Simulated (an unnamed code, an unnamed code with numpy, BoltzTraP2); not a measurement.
# Carriers in ZnS (Wurtzite-2H), part 2 of 3

How do electrons and holes move in ZnS (Wurtzite-2H)? Find the band edges, their curvature and the transport coefficients against doping.

unnamed code; DFT LDA, scalar-relativistic, plane waves, PAW.

So far, gap on the ground-state mesh (eV): step 2 (a first look on a coarse mesh) 1.99; step 3 (relaxing cell and atoms, k-mesh 9×9×6, smearing width 0.02 eV) 2.19. The relaxed cell has a = 3.738, c = 6.143 Å (conventional setting).

The database entry behind the starting cell differs from later determinations by our own check (about 0.4 % short), so it need not match the best structure at ambient conditions.

## Step 5: Bands over the whole zone

A mesh of 18×18×10 points at fixed density shows where the extrema lie and feeds the interpolation.

Contents of input.yaml:

```yaml
crystal:
  lattice:
    - [3.7382399575, 0.0, 0.0]
    - [-1.8691199787, 3.2374107686, 0.0]
    - [0.0, 0.0, 6.1429774421]
  atoms:
    - { symbol: Zn, position: [0.3333333333, 0.6666666667, 0.0055909363] }
    - { symbol: Zn, position: [0.6666666667, 0.3333333333, 0.5055909363] }
    - { symbol: S, position: [0.3333333333, 0.6666666667, 0.3794090637] }
    - { symbol: S, position: [0.6666666667, 0.3333333333, 0.8794090637] }
kpoints:
  mp_grid: { grid: [9, 9, 6] }
  band_path:
    path:
      - [[0.0, 0.0, 0.0], [0.5, 0.0, 0.0], [0.33333333, 0.33333333, 0.0], [0.0, 0.0, 0.0], [0.0, 0.0, 0.5], [0.5, 0.0, 0.5], [0.33333333, 0.33333333, 0.5], [0.0, 0.0, 0.5]]
      - [[0.5, 0.0, 0.5], [0.5, 0.0, 0.0]]
      - [[0.33333333, 0.33333333, 0.5], [0.33333333, 0.33333333, 0.0]]
    npoints: 8
hamiltonian:
  xc: lda
scf:
  occupations: { method: gaussian, width: 0.01 }
  n_extra_bands: 10
output:
  eigenvalues: true
  boltztrap: { nscf_kmesh: [18, 18, 10] }
checkpoint:
  read: start.run
  write: ck
  compress: false
  write_wavefunctions: false
  write_every: 100000
```

Started as:

```sh
> dft run input.yaml --threads 2 --pin off --max-ram 5120MiB --backend cpu --events-out ev --progress --plain --runs-dir out
```

Numbers of over 12 decimals in the logs are rounded to 6 here.

The program printed:

```text
[...]
Crystal: 4 atoms, lattice volume = 74.344 Å³
Basis set: ecut = 420 eV, 1449 PW (Γ)
Bands: 28, of which v1, the nominal top of the filled ones, is band 18 counted from 1 (17 counted from 0)
Symmetry: 12 space group operations
[...]
k-points: 48 of 486 (time reversal used)
[...]
Stability of the state it starts from, as read at its close in the unpolarized treatment: not read negative (Ritz values of 1 − χ₀K, real part plus size of imaginary part, from 0.99 to 1.2, by its mixing steps under the symmetry group of the SCF that read it)
[...]
SCF iter   1: F=—  HF=-8234.865884 eV  |F-HF|=—  |Δ(HF+E_count)|=         —  Δρ=8.49e-7  dr2=2.36e-10  ethr=3.82e-7  ⟨swp⟩=3.0  Hψ=10286  notcnv=0
eigensolver tolerance schedule: the retry pair's looser diagonalisation over-reported the residual by 584500.99 of it (diagonalisation noise at an unbounded share of the residual, at the tolerance the schedule requests for it); recorded, not acted on — ethr = c·dr2/N_el stays at c = 1.0e-1
[...]
SCF iter   2: F=—  HF=-8234.865886 eV  |F-HF|=—  |Δ(HF+E_count)|=   1.49e-6  Δρ=6.89e-7  dr2=1.68e-10  ethr=1.00e-12  ⟨swp⟩=5.0  Hψ=4434  notcnv=0
SCF iter   3: F=-8234.865886 eV  HF=-8234.865886 eV  |F-HF|=3.46e-11  |Δ(HF+E_count)|=  7.09e-11  Δρ=3.39e-7  dr2=4.45e-11  ethr=1.00e-12  ⟨swp⟩=1.2  Hψ=3344  notcnv=0
SCF 1 converged in 3 iterations: F = -8234.865886 eV  dr2 = 4.45e-11
[...]
NSCF: frozen V_eff on 75 k-points
[...]
SCF converged after 3 iterations
Free energy (F): -8234.865886 eV
[...]
Internal energy: -8234.865886 eV  (E = F + TS)
E sigma→0 (E₀):  -8234.865886 eV
Fermi energy:    7.427379 eV
[...]
--- Band table (eV; the first three rows and the last of 48) ---
  k-point 0: bands = [... 14 lower, 5.3425, 6.2282, 6.3315, 6.3315, 8.5232, 9.3251, 12.4227, 12.4227, ... 6 higher]
  k-point 1: bands = [... 14 lower, 5.4029, 5.6034, 6.2582, 6.2582, 9.0577, 9.3964, 12.4645, 12.4645, ... 6 higher]
  k-point 2: bands = [... 14 lower, 5.5715, 5.5715, 6.0640, 6.0640, 9.5954, 9.7492, 12.4018, 12.6148, ... 6 higher]
  k-point 47: bands = [... 14 lower, 2.9480, 2.9480, 4.8225, 4.8225, 10.6909, 10.6909, 12.4158, 12.4158, ... 6 higher]
```

It took 14 s on 2 threads of Intel Xeon at 2.60GHz (Ice Lake), shared host; peak memory 0.51 GiB; 27 s of CPU time.

Electronic bands along the path, in eV, zero at the Fermi level of the run; v1 is the highest filled band, c1 the lowest empty one:

```tsv
point	v4	v3	v2	v1	c1	c2	c3	c4
Γ	-2.08	-1.20	-1.10	-1.10	1.10	1.90	5.00	5.00
halfway	-3.45	-2.90	-1.83	-1.60	2.78	2.86	4.65	5.29
M	-4.71	-3.57	-3.01	-2.08	2.31	3.09	3.77	5.60
halfway	-4.76	-4.09	-3.16	-2.79	3.21	3.64	4.08	5.83
K	-5.36	-3.68	-3.68	-3.42	2.76	4.90	4.90	6.61
halfway	-4.00	-3.30	-2.05	-1.99	3.34	3.87	4.31	4.50
Γ	-2.08	-1.20	-1.10	-1.10	1.10	1.90	5.00	5.00
halfway	-1.95	-1.95	-1.25	-1.25	2.03	2.06	4.95	5.10
A	-1.62	-1.62	-1.62	-1.62	2.40	2.40	5.47	5.47
halfway	-3.01	-3.01	-2.30	-2.30	3.02	3.02	4.60	4.60
L	-2.91	-2.91	-2.88	-2.88	2.23	2.23	3.91	3.91
halfway	-3.80	-3.80	-2.69	-2.69	2.89	2.89	4.60	4.60
H	-4.48	-4.48	-2.60	-2.60	3.26	3.26	4.99	4.99
halfway	-3.01	-3.01	-2.77	-2.77	3.50	3.50	4.67	4.67
A	-1.62	-1.62	-1.62	-1.62	2.40	2.40	5.47	5.47
jump to L	-2.91	-2.91	-2.88	-2.88	2.23	2.23	3.91	3.91
halfway	-4.00	-3.37	-2.69	-2.33	2.17	2.46	4.46	4.73
M	-4.71	-3.57	-3.01	-2.08	2.31	3.09	3.77	5.60
jump to H	-4.48	-4.48	-2.60	-2.60	3.26	3.26	4.99	4.99
halfway	-5.10	-3.77	-3.13	-3.13	3.43	4.07	4.07	6.33
K	-5.36	-3.68	-3.68	-3.42	2.76	4.90	4.90	6.61
```

On this path the gap is direct, 2.19 eV, with the valence top at Γ and the conduction bottom at Γ.

## Step 6: Search between mesh points

An extremum need not lie on a mesh point. Small steps around each candidate give slope and curvature, and a Newton step moves towards the true extremum.

input.yaml, the sections that differ from step 5:

```yaml
kpoints:
  mp_grid: { grid: [9, 9, 6] }
output:
  eigenvalues: true
  eigenstates:
    kpoints:
      - [0.0, -0.5, 0.4]
      - [0.030426939, -0.515213469, 0.4]
      - [0.0, -0.473649498, 0.4]
      - [0.0, -0.5, 0.45]
      - [0.021515095, -0.492124929, 0.4]
      - [0.021515095, -0.529390166, 0.4]
      - [0.021515095, -0.510757547, 0.435355339]
      - [0.021515095, -0.510757547, 0.364644661]
      - [0.0, -0.481367381, 0.435355339]
      - [0.0, -0.481367381, 0.364644661]
      - [-0.030426939, -0.484786531, 0.4]
      - [0.0, -0.526350502, 0.4]
      - [0.0, -0.5, 0.35]
      - [-0.021515095, -0.507875071, 0.4]
      - [-0.021515095, -0.470609834, 0.4]
      - [-0.021515095, -0.489242453, 0.364644661]
      - [-0.021515095, -0.489242453, 0.435355339]
      - [0.0, -0.518632619, 0.364644661]
      - [0.0, -0.518632619, 0.435355339]
# crystal, hamiltonian, scf, checkpoint: as in step 5
```

The program printed:

```text
[...]
Crystal: 4 atoms, lattice volume = 74.344 Å³
Basis set: ecut = 420 eV, 1449 PW (Γ)
Bands: 28, of which v1, the nominal top of the filled ones, is band 18 counted from 1 (17 counted from 0)
Symmetry: 12 space group operations
[...]
k-points: 48 of 486 (time reversal used)
[...]
SCF iter   3: F=-8234.865886 eV  HF=-8234.865886 eV  |F-HF|=3.46e-11  |Δ(HF+E_count)|=  7.09e-11  Δρ=3.39e-7  dr2=4.45e-11  ethr=1.00e-12  ⟨swp⟩=1.2  Hψ=3344  notcnv=0
SCF 1 converged in 3 iterations: F = -8234.865886 eV  dr2 = 4.45e-11
[...]
SCF converged after 3 iterations
Free energy (F): -8234.865886 eV
[...]
Internal energy: -8234.865886 eV  (E = F + TS)
E sigma→0 (E₀):  -8234.865886 eV
Fermi energy:    7.427379 eV
[...]
--- Band table (eV; the first three rows and the last of 48) ---
  k-point 0: bands = [... 14 lower, 5.3425, 6.2282, 6.3315, 6.3315, 8.5232, 9.3251, 12.4227, 12.4227, ... 6 higher]
  k-point 1: bands = [... 14 lower, 5.4029, 5.6034, 6.2582, 6.2582, 9.0577, 9.3964, 12.4645, 12.4645, ... 6 higher]
  k-point 2: bands = [... 14 lower, 5.5715, 5.5715, 6.0640, 6.0640, 9.5954, 9.7492, 12.4018, 12.6148, ... 6 higher]
  k-point 47: bands = [... 14 lower, 2.9480, 2.9480, 4.8225, 4.8225, 10.6909, 10.6909, 12.4158, 12.4158, ... 6 higher]
```

It took 3.8 s on 2 threads; peak memory 0.41 GiB; 7.3 s of CPU time.

## Step 7: Locating the extrema

input.yaml, the sections that differ from step 6:

```yaml
output:
  eigenvalues: true
  eigenstates:
    kpoints:
      - [0.0, -0.5, 0.35945162]
      - [0.010142313, -0.505071156, 0.35945162]
      - [0.0, -0.491216499, 0.35945162]
      - [0.0, -0.5, 0.376118286]
      - [0.007171698, -0.497374976, 0.35945162]
      - [0.007171698, -0.509796722, 0.35945162]
      - [0.007171698, -0.503585849, 0.371236733]
      - [0.007171698, -0.503585849, 0.347666507]
      - [0.0, -0.493789127, 0.371236733]
      - [0.0, -0.493789127, 0.347666507]
      - [-0.010142313, -0.494928844, 0.35945162]
      - [0.0, -0.508783501, 0.35945162]
      - [0.0, -0.5, 0.342784953]
      - [-0.007171698, -0.502625024, 0.35945162]
      - [-0.007171698, -0.490203278, 0.35945162]
      - [-0.007171698, -0.496414151, 0.347666507]
      - [-0.007171698, -0.496414151, 0.371236733]
      - [0.0, -0.506210873, 0.347666507]
      - [0.0, -0.506210873, 0.371236733]
# crystal, kpoints, hamiltonian, scf, checkpoint: as in step 6
```

The program printed:

```text
[...]
Crystal: 4 atoms, lattice volume = 74.344 Å³
Basis set: ecut = 420 eV, 1449 PW (Γ)
Bands: 28, of which v1, the nominal top of the filled ones, is band 18 counted from 1 (17 counted from 0)
Symmetry: 12 space group operations
[...]
k-points: 48 of 486 (time reversal used)
[...]
--- Band table (eV; the first three rows and the last of 48) ---
  k-point 0: bands = [... 14 lower, 5.3425, 6.2282, 6.3315, 6.3315, 8.5232, 9.3251, 12.4227, 12.4227, ... 6 higher]
  k-point 1: bands = [... 14 lower, 5.4029, 5.6034, 6.2582, 6.2582, 9.0577, 9.3964, 12.4645, 12.4645, ... 6 higher]
  k-point 2: bands = [... 14 lower, 5.5715, 5.5715, 6.0640, 6.0640, 9.5954, 9.7492, 12.4018, 12.6148, ... 6 higher]
  k-point 47: bands = [... 14 lower, 2.9480, 2.9480, 4.8225, 4.8225, 10.6909, 10.6909, 12.4158, 12.4158, ... 6 higher]
[key lines of the parts left out:]
SCF converged after 3 iterations
Free energy (F): -8234.865886 eV
Fermi energy:    7.427379 eV
```

It took 3.8 s on 2 threads; peak memory 0.4 GiB; 7.3 s of CPU time.

## Step 8: Effective masses

The curvature is taken from levels at small steps around each extremum, in 13 directions and at two step lengths.

input.yaml, the sections that differ from step 7:

```yaml
output:
  eigenvalues: true
  eigenstates:
    kpoints:
      - [0.0, 0.0, 0.0]
      - [0.004759675, -0.002379837, 0.0]
      - [0.0, 0.004121999, 0.0]
      - [0.0, 0.0, 0.007821482]
      - [0.003365598, 0.001231895, 0.0]
      - [0.003365598, -0.004597493, 0.0]
      - [0.003365598, -0.001682799, 0.005530623]
      - [0.003365598, -0.001682799, -0.005530623]
      [... 151 more points cut here ...]
# crystal, kpoints, hamiltonian, scf, checkpoint: as in step 7
```

The program printed:

```text
[...]
Crystal: 4 atoms, lattice volume = 74.344 Å³
Basis set: ecut = 420 eV, 1449 PW (Γ)
Bands: 28, of which v1, the nominal top of the filled ones, is band 18 counted from 1 (17 counted from 0)
Symmetry: 12 space group operations
[...]
k-points: 48 of 486 (time reversal used)
[...]
SCF iter   3: F=-8234.865886 eV  HF=-8234.865886 eV  |F-HF|=3.46e-11  |Δ(HF+E_count)|=  7.09e-11  Δρ=3.39e-7  dr2=4.45e-11  ethr=1.00e-12  ⟨swp⟩=1.2  Hψ=3344  notcnv=0
SCF 1 converged in 3 iterations: F = -8234.865886 eV  dr2 = 4.45e-11
[...]
SCF converged after 3 iterations
Free energy (F): -8234.865886 eV
[...]
Internal energy: -8234.865886 eV  (E = F + TS)
E sigma→0 (E₀):  -8234.865886 eV
Fermi energy:    7.427379 eV
[...]
--- Band table (eV; the first three rows and the last of 48) ---
  k-point 0: bands = [... 14 lower, 5.3425, 6.2282, 6.3315, 6.3315, 8.5232, 9.3251, 12.4227, 12.4227, ... 6 higher]
  k-point 1: bands = [... 14 lower, 5.4029, 5.6034, 6.2582, 6.2582, 9.0577, 9.3964, 12.4645, 12.4645, ... 6 higher]
  k-point 2: bands = [... 14 lower, 5.5715, 5.5715, 6.0640, 6.0640, 9.5954, 9.7492, 12.4018, 12.6148, ... 6 higher]
  k-point 47: bands = [... 14 lower, 2.9480, 2.9480, 4.8225, 4.8225, 10.6909, 10.6909, 12.4158, 12.4158, ... 6 higher]
```

Run time: 10 s. Hardware: 2 threads; peak memory 0.47 GiB; 20 s of CPU time.

This step gave:

| Item | Value |
| --- | --- |
| gap | 2.192 eV |
| least direct gap at the extrema | 2.192 eV |

Principal masses from central differences at 0.008 and 0.03 1/Å; none where several bands meet, where no mass tensor could be fitted or where the gap at the point is too small for a parabola. Band extrema:

```tsv
band	point	k1	k2	k3	valleys in the zone	degeneracy	E - E_VBM (eV)	direct gap there (eV)	m1 (m_e)	m2 (m_e)	m3 (m_e)	DOS mass of one valley (m_e)	conductivity mass (m_e)	non-parabolicity (1/eV)
conduction	Γ	0	0	0	1	1	2.192	2.192	0.155	0.18	0.18	0.171	0.171	-
conduction	(0,-0.5,0.36)	0	-0.5	0.3614	6	1	3.1	4.568	0.291	0.301	1.97	0.556	0.413	-
valence	Γ	0	0	0	1	2	0	2.192	-	-	-	-	-	-
```

Cartesian directions of the cell. Directional masses, by row:

```tsv
band	point	branch from the edge	offset from the edge (eV)	m along 100 (m_e)	m along 010 (m_e)	m along 001 (m_e)	m along 110 (m_e)	m along 101 (m_e)	m along 011 (m_e)	m along 111 (m_e)
conduction	Γ	1	0	0.18	0.18	0.155	0.18	0.166	0.166	0.171
conduction	(0,-0.5,0.36)	1	0	0.301	1.99	0.292	0.523	0.296	0.506	0.413
valence	Γ	1	0	1.5	1.5	1.47	1.5	1.48	1.48	1.48
valence	Γ	2	0	0.169	0.169	1.47	0.169	0.305	0.305	0.241
valence	Γ	3	0.1033	1.3	1.3	0.14	1.3	0.252	0.252	0.345
```

The refined gap is 2.192 eV, within a few meV of the value on the ground-state mesh.

## Step 9: Boltzmann transport at constant relaxation time

Boltzmann transport with one relaxation time: doping only moves the chemical potential, and τ drops out of the Seebeck and Hall coefficients.

This step: DFT LDA, scalar-relativistic, plane waves, PAW (unnamed code with numpy post-processing).

This step gave:

| Property | Result |
| --- | --- |
| hole density-of-states mass at 300 K | 1.63 m_e, all valleys |
| electron density-of-states mass at 300 K | 0.177 m_e, all valleys; rough where light |
| gap used | 2.192 eV |

Rigid bands, constant relaxation time; rows that the mesh does not resolve are left out; y agrees with x. Transport, by row, the first 40 of 46 rows:

```tsv
T (K)	doping (cm^-3, + holes)	mu - E_VBM (eV)	S x (uV/K)	S z (uV/K)	sigma/tau x (1/(Ω m s))	sigma/tau z (1/(Ω m s))	kappa_e/tau x (W/(m K s))	kappa_e/tau z (W/(m K s))	S² sigma/tau x (W/(m K² s))	S² sigma/tau z (W/(m K² s))	R_H, B along z (cm³/C)	Lorenz number (1e-8 V²/K²)	conductivity mass (m_e)	minority/majority carriers	mean S with tau ~ 1/DOS (uV/K)
300	-1.00e21	3.167	-38.1	-45	6.62e19	8.77e19	4.99e14	6.30e14	9.59e10	1.78e11	-0.00617	2.47	0.384	3.30e-55	7.1
300	-3.00e20	2.871	-15.7	-15.1	2.47e19	2.97e19	1.81e14	2.17e14	6.06e9	6.78e9	-0.0208	2.44	0.321	1.00e-49	0
300	-1.00e20	2.57	-27.2	-26.9	1.08e19	1.30e19	7.79e13	9.29e13	7.99e9	9.43e9	-0.0626	2.4	0.245	3.60e-44	-9.8
300	-3.00e19	2.374	-55.9	-57.2	3.87e18	4.56e18	2.66e13	3.13e13	1.21e10	1.50e10	-0.208	2.29	0.206	2.30e-40	-30.4
300	-3.00e18	2.218	-187.1	-186.7	4.31e17	5.05e17	2.52e12	2.97e12	1.51e10	1.76e10	-2.08	1.95	0.186	9.70e-37	-144.1
300	-1.00e18	2.18	-273.8	-273.2	1.45e17	1.70e17	8.19e11	9.63e11	1.09e10	1.27e10	-6.26	1.88	0.184	1.20e-35	-226
300	-1.00e17	2.117	-468.2	-467.8	1.46e16	1.71e16	8.08e10	9.47e10	3.19e9	3.74e9	-62.6	1.85	0.183	1.50e-33	-418.6
300	1.00e17	0.1618	751.4	762.1	3.06e15	1.88e15	1.67e10	1.23e10	1.73e9	1.09e9	107	1.9	1.06	1.50e-33	704.2
300	1.00e18	0.1021	553.1	563.9	3.06e16	1.88e16	1.68e11	1.23e11	9.37e9	5.99e9	10.7	1.91	1.06	1.50e-35	506
300	3.00e18	0.0734	458.7	469.7	9.19e16	5.65e16	5.04e11	3.69e11	1.93e10	1.25e10	3.56	1.91	1.06	1.60e-36	411.7
300	1.00e19	0.041	355.9	367.5	3.06e17	1.88e17	1.69e12	1.24e12	3.88e10	2.54e10	1.06	1.92	1.06	1.40e-37	309.5
300	3.00e19	0.0092	263.9	277.2	9.15e17	5.65e17	5.16e12	3.77e12	6.37e10	4.34e10	0.345	1.96	1.06	1.30e-38	218.9
300	1.00e20	-0.0335	169.9	187.1	3.00e18	1.90e18	1.80e13	1.32e13	8.66e10	6.66e10	0.0967	2.08	1.07	7.70e-40	128.4
300	3.00e20	-0.0915	102.3	122.3	8.52e18	6.03e18	5.71e13	4.31e13	8.92e10	9.02e10	0.0282	2.27	1.1	2.70e-41	66.1
300	1.00e21	-0.2006	59.1	67.6	2.66e19	2.35e19	1.88e14	1.64e14	9.28e10	1.07e11	0.00799	2.35	1.1	1.20e-43	37.9
600	-1.00e21	3.148	-71.4	-74	6.56e19	8.40e19	1.09e15	1.24e15	3.35e11	4.59e11	-0.00614	2.65	0.393	5.60e-28	38.1
600	-3.00e20	2.861	-36.6	-35.7	2.46e19	2.95e19	3.90e14	4.71e14	3.28e10	3.77e10	-0.021	2.65	0.323	4.80e-25	3.8
600	-1.00e20	2.561	-54.4	-55.3	1.06e19	1.27e19	1.47e14	1.76e14	3.14e10	3.89e10	-0.0629	2.3	0.249	4.80e-22	-21.2
600	-3.00e19	2.361	-106	-107.1	3.74e18	4.42e18	4.70e13	5.58e13	4.20e10	5.07e10	-0.209	2.1	0.213	7.70e-20	-65.7
600	-1.00e19	2.252	-177.4	-178.3	1.33e18	1.56e18	1.54e13	1.83e13	4.18e10	4.96e10	-0.627	1.94	0.201	1.90e-18	-133.2
600	-3.00e18	2.169	-271.4	-272	4.08e17	4.79e17	4.53e12	5.37e12	3.00e10	3.54e10	-2.09	1.86	0.196	3.10e-17	-223.2
600	-1.00e18	2.106	-363.1	-363.5	1.37e17	1.61e17	1.50e12	1.78e12	1.80e10	2.13e10	-6.27	1.83	0.194	3.20e-16	-313.3
600	-1.00e17	1.984	-560.1	-560.5	1.37e16	1.61e16	1.49e11	1.77e11	4.31e9	5.07e9	-62.7	1.82	0.194	3.40e-14	-509.6
600	1.00e17	0.3801	850.3	875	2.87e15	2.06e15	3.39e10	2.75e10	2.07e9	1.58e9	91.6	2.04	1.08	3.40e-14	796.4
600	1.00e18	0.2609	651.9	676.7	2.87e16	2.06e16	3.39e11	2.75e11	1.22e10	9.43e9	9.16	2.04	1.08	3.40e-16	598
600	3.00e18	0.2039	557.4	582.2	8.60e16	6.18e16	1.02e12	8.26e11	2.67e10	2.10e10	3.05	2.04	1.08	3.70e-17	503.5
600	1.00e19	0.1409	454.1	478.9	2.86e17	2.06e17	3.40e12	2.76e12	5.91e10	4.73e10	0.912	2.04	1.09	3.30e-18	400.4
600	3.00e19	0.0819	360.8	385.6	8.57e17	6.21e17	1.02e13	8.30e12	1.12e11	9.24e10	0.302	2.05	1.09	3.50e-19	307.6
600	1.00e20	0.012	261.9	286.3	2.83e18	2.10e18	3.45e13	2.80e13	1.94e11	1.72e11	0.0882	2.08	1.09	2.70e-20	210.1
600	3.00e20	-0.0651	180	202.1	8.28e18	6.54e18	1.05e14	8.63e13	2.68e11	2.67e11	0.028	2.14	1.1	2.10e-21	132.4
600	1.00e21	-0.1881	108.2	120.8	2.66e19	2.39e19	3.50e14	3.12e14	3.11e11	3.49e11	0.00808	2.19	1.1	5.70e-23	73.6
900	-3.00e20	2.835	-66.7	-66.5	2.43e19	2.92e19	6.70e14	8.00e14	1.08e11	1.29e11	-0.0211	3.05	0.326	1.30e-16	5
900	-1.00e20	2.546	-82.7	-83.6	1.03e19	1.24e19	2.15e14	2.57e14	7.06e10	8.65e10	-0.0634	2.32	0.256	1.70e-14	-34.9
900	-3.00e19	2.336	-147	-148.4	3.57e18	4.24e18	6.49e13	7.74e13	7.72e10	9.33e10	-0.211	2.02	0.223	8.40e-13	-97
900	-1.00e19	2.209	-226.9	-228.1	1.26e18	1.48e18	2.14e13	2.55e13	6.46e10	7.71e10	-0.632	1.9	0.212	1.30e-11	-174.9
900	-3.00e18	2.1	-324.8	-326	3.84e17	4.53e17	6.35e12	7.57e12	4.05e10	4.81e10	-2.11	1.84	0.208	1.80e-10	-271.4
900	-1.00e18	2.01	-417.7	-418.9	1.29e17	1.52e17	2.11e12	2.52e12	2.25e10	2.66e10	-6.32	1.83	0.207	1.70e-9	-363.8
900	-1.00e17	1.829	-615.4	-616.5	1.29e16	1.52e16	2.11e11	2.51e11	4.89e9	5.78e9	-63.2	1.82	0.206	1.70e-7	-561.2
900	1.00e17	0.6217	912	934.9	2.76e15	2.22e15	4.91e10	4.13e10	2.29e9	1.94e9	86.1	2	1.09	1.70e-7	855.6
900	1.00e18	0.4431	713.6	736.5	2.76e16	2.22e16	4.90e11	4.13e11	1.40e10	1.20e10	8.61	2	1.09	1.70e-9	657.3
```

Mean of the diagonal. Table of Seebeck coefficient by p-type doping:

```tsv
p-type doping (cm^-3)	300 K (μV/K)	600 K (μV/K)	900 K (μV/K)
1.0e17	755	858	920
1.0e18	557	660	721
3.0e18	462	566	627
1.0e19	360	462	523
3.0e19	268	369	429
1.0e20	176	270	328
3.0e20	109	187	239
1.0e21	61.9	112	152
```

Density of states against energy, zero at the valence-band maximum; read off at these points:

energy (eV), density of states (states/eV/cell) and a bar:
```
    -1.46       4.77 ##############################
    -1.40       4.15 ##########################
    -1.20       3.17 ####################
    -1.00       2.69 #################
    -0.80       1.80 ###########
    -0.60       1.34 ########
    -0.40       1.00 ######
    -0.20       0.62 ####
     0.00       0.04 
     0.20       0.00 
     0.40       0.00 
     0.60       0.00 
     0.80       0.00 
     1.00       0.00 
     1.20       0.00 
     1.40       0.00 
     1.60       0.00 
     1.80       0.00 
     2.00       0.00 
     2.20       0.00 
     2.40       0.02 
     2.60       0.04 
     2.80       0.05 
     3.00       0.10 #
     3.20       0.53 ###
     3.40       1.13 #######
     3.60       2.01 #############
```

Settings: bands on 18×18×10 points, 1431 star functions (5 a point), sums on 108×108×55; no shift of the gap.

The thermal density-of-states mass of electrons, 0.18 mₑ, agrees with 0.17 mₑ from the curvature and the valley count.

[end of part 2 of 3]

[Launcher and loader lines and one remark on files are left out of these logs.]

[Logs are printed without paths, hosts, clocks, repeated set-up lines and the standing remarks that a program may print on its own settings, such as how far it seeks lower states.]

[Hosts, paths, dates, database ids (printed as entryN), source tags and the programs' standing remarks are cut or masked in the printed files.]
